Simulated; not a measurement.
The crystal is PbI2 (P6_3mc).

```yaml
crystal:
  lattice:
    - [4.55700, 0.00000, 0.00000]
    - [-2.27850, 3.94648, 0.00000]
    - [0.00000, 0.00000, 13.95800]
  atoms:
    - { symbol: Pb, position: [0.33333, 0.66667, 0.00000] }
    - { symbol: Pb, position: [0.66667, 0.33333, 0.50000] }
    - { symbol: I, position: [0.33333, 0.66667, 0.36700] }
    - { symbol: I, position: [0.66667, 0.33333, 0.86700] }
    - { symbol: I, position: [0.00000, 0.00000, 0.63300] }
    - { symbol: I, position: [0.00000, 0.00000, 0.13300] }
```

The cell and positions come from the Crystallography Open Database and are kept as given unless a step says otherwise. This is not the form that PbI2 usually takes at ambient conditions. Spin-orbit coupling is left out unless a run names it. PAW set soft_2, made with PBE.

Gaps computed with an electronic-structure code without a self-energy: LDA 2.03 eV, LDA+SOC 1.27 eV and HSE06 2.91 eV.

**Question.** What gap should G0W0 on LDA give (6×6×2 mesh, 1263 empty bands, screening to 170 eV, default PAW files)?

About 3.13 eV: on its mesh the run moves the gap from 2.03 eV by +1.10 eV. Among the scalar-relativistic levels given, HSE06 is nearest (−0.22 eV). Spin-orbit coupling is not in that value; its −0.76 eV at the LDA level would bring it to about 2.36 eV. Bands and cutoff are finite, so the gap is not at the basis limit. The miss can reach some tenths of an eV and take either sign; the mesh is an error of its own. Where an edge is built on 6p states of lead, bismuth or thallium, scalar-relativistic gaps usually stand too wide, by a few tenths to over one eV. The many-body steps are scalar-relativistic: spin-orbit coupling is not in them.

Measured cost of this study's runs, whether or not they are used above (PbI2, 6 atoms, k-mesh 6×6×2, cutoff 420 eV), all on 1 × NVIDIA H100 80GB HBM3 (shared by up to 3 runs) with 3 threads of AMD EPYC 7R13 (Zen 3), shared host:

| run | level | empty bands | screening cutoff | frequencies | wall time |
| --- | --- | --- | --- | --- | --- |
| SCF and bands | LDA | – | – | – | 5.3 s |
| G0W0 | LDA | 1263 | 170 eV | contour deformation | 2.4 min |
| SCF and bands | HSE06 | – | – | – | 34 s |
| SCF and bands | LDA, spin-orbit | – | – | – | 6.5 s |

[Paths, hosts, dates, memory and timing lines, banners, echoed tables and standing remarks are left out of the program output.]

[Logs are printed without paths, hosts, clocks, repeated set-up lines and the standing remarks that a program may print on its own settings, such as how far it seeks lower states.]

[Runs of the session that timed out or met a known fault of the program may be left out.]

[Cells called generated may have been cut or substituted from an entry of the Crystallography Open Database or the Materials Project.]

[Hosts, paths, dates, database ids (printed as entryN), source tags and the programs' standing remarks are cut or masked in the printed files.]
